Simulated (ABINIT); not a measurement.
Ba2H3I (P-3m1), treated twice.

The structure is trigonal, space group P-3m1 (No. 164). The conventional cell has a = 4.536 Å, b = 4.536 Å, c = 8.120 Å, α = 90.00°, β = 90.00°, γ = 120.00°. Ba has 7 H at 2.64 to 3.02 Å and 3 I at 3.66 Å nearest. Nearest to H lie 4 Ba at 2.64 to 2.67 Å. Nearest to H lie 6 H at 2.87 Å and 6 Ba at 3.02 Å. I has 6 Ba at 3.66 Å nearest. Farther neighbours and most contacts between anions are not listed.

```
Ba H I
1.0
     4.53640    0.00000    0.00000
    -2.26820    3.92864    0.00000
     0.00000    0.00000    8.11955
Ba H I
2 3 1
Direct
  0.66667 0.33333 0.68472
  0.33333 0.66667 0.31528
  0.66667 0.33333 0.35610
  0.33333 0.66667 0.64390
  0.00000 0.00000 0.50000
  0.00000 0.00000 0.00000
```

The cell and positions are those that the Materials Project relaxed with its own functionals (PBE, PBE+U or r2SCAN), kept fixed. Spin-orbit coupling is left out unless a run names it.

The first (ABINIT, G0W0 on LDA, norm-conserving files, 3×3×1 mesh, 110 bands, screening to 106.1 eV, Godby-Needs plasmon pole) moved the gap on the mesh from 2.31 eV to 3.91 eV.

What gap does the second give (ABINIT, evGW0 on LDA, norm-conserving files, 3×3×1 mesh, 110 bands, screening to 106.1 eV, Godby-Needs plasmon pole, carried to self-consistency)?

4.15 eV, that is +0.24 eV from the first. Updating the levels in G widens the gap a little.

A denser mesh or path gives a starting gap of 1.96 eV: the GW mesh misses a band edge, so its gaps are not the fundamental one.

The 3×3×1 mesh is coarse for this cell, which bears on the long-range parts of exchange and screening.

Wall times in the study that this comes from, which may hold more runs than are used here (ABINIT, LDA, Ba2H3I, 6 atoms, cutoff 31 Ha), all on 4 MPI ranks of Arm Neoverse V1, shared host:

| run | k-mesh | bands | screening cutoff | frequencies | runs | wall time |
| --- | --- | --- | --- | --- | --- | --- |
| SCF | 6×6×4 | – | – | – | 1 | 51 s |
| states at fixed density | 3×3×1 | 120 | – | – | 1 | 42 s |
| screening | 3×3×1 | 110 | 3.9 Ha | plasmon pole | 1 | 14 s |
| G0W0 self-energy | 3×3×1 | 110 | 3.9 Ha | plasmon pole | 1 | 9.3 s |
| evGW0 self-energy, one cycle | 3×3×1 | 110 | 3.9 Ha | plasmon pole | 4 | 38 to 39 s each |

Each time is that of one step. Some steps read the files of earlier runs, which need not all be listed here.

[Paths, hosts, dates, memory and timing lines, banners, echoed tables and standing remarks are left out of the program output.]

[Logs are printed without paths, hosts, clocks, repeated set-up lines and the standing remarks that a program may print on its own settings, such as how far it seeks lower states.]

[Runs of the session that timed out or met a known fault of the program may be left out.]

[Hosts, paths, dates, database ids (printed as entryN), source tags and the programs' standing remarks are cut or masked in the printed files.]

[G0W0 gaps are taken among the corrected bands and points alone; a level outside them can change the order at an edge.]

[Where the unnamed code stands beside ABINIT at settings called matched, ABINIT's density can come from a denser mesh and the files from another edition; pairs whose starting gaps differed by over 0.03 eV were left out, so agreement reads better than it is.]
